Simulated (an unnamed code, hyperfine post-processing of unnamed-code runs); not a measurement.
# A contact shift by hand: 7Li in LiCoPO4

A spin-polarised calculation (DFT, PBEsol+U, plane-wave PAW, default files (PAW set soft_2), collinear spin, scalar-relativistic; the unnamed code) with all Co moments parallel (S = 1.5 each) puts a spin density ρ↑ − ρ↓ of 0.003337 e/Å³, counted along the moments, at one Li nucleus (4 Co through links of 84° (3) and 125° (3)). Take g = 2, spin-only moments and Θ = 0 K (a pure Curie law); γ/2π of 7Li is 16.5483 MHz/T.

**Task.** Find the contact field, the hyperfine constant and the contact shift at 320 K and 270 K, supposing that the crystal is a paramagnet with these local moments at both.

1. A spin density ρ_s carries a moment density μB ρ_s, and the contact field is B_c = (2μ₀/3) μB ρ_s. For 1 e/Å³ that is 7.769 T, so B_c = 0.02593 T.

2. With H = A S·I summed over the ions, A = γB_c/(2πS) = 16.5483 × 0.02593 / 1.5 = 0.286 MHz.

3. In a field B0 the paramagnet reaches only a fraction of saturation, M/M_sat = g μB (S + 1) B0 / [3 k_B (T − Θ)]. At 320 K this is 3.4985e-03 per tesla, or 4.09 % at 11.7 T.

4. The shift is that fraction of B_c over B0, so B0 drops out: δ = 0.02593 × 3.4985e-03 × 10⁶ = 91 ppm at 320 K.

5. At 270 K it scales by (320 − Θ)/(270 − Θ) = 1.185, to 108 ppm.

6. The sign says that the spin at the nucleus is parallel to the Co moments, as where half-filled orbitals delocalise onto the site. Over this level and the 2 others of the session's ladder with the same moment and an open gap (any hybrids aside), the field runs from 0.0145 to 0.0259 T. Spin flips in this cell gave a rough Θ of 38 K, not relied on, which would scale the first shift by 1.13. Orbital and pseudocontact parts are not included.

Measured cost: 45 s on 8 threads of Arm Neoverse V2, shared host (unnamed code, SCF and fields at the nuclei, PBEsol+U, spin-polarised, LiCoPO4, 28 atoms, k-mesh 5×5×5, cutoff 420 eV).

[Hosts, paths, dates, database ids (printed as entryN), source tags and the programs' standing remarks are cut or masked in the printed files.]
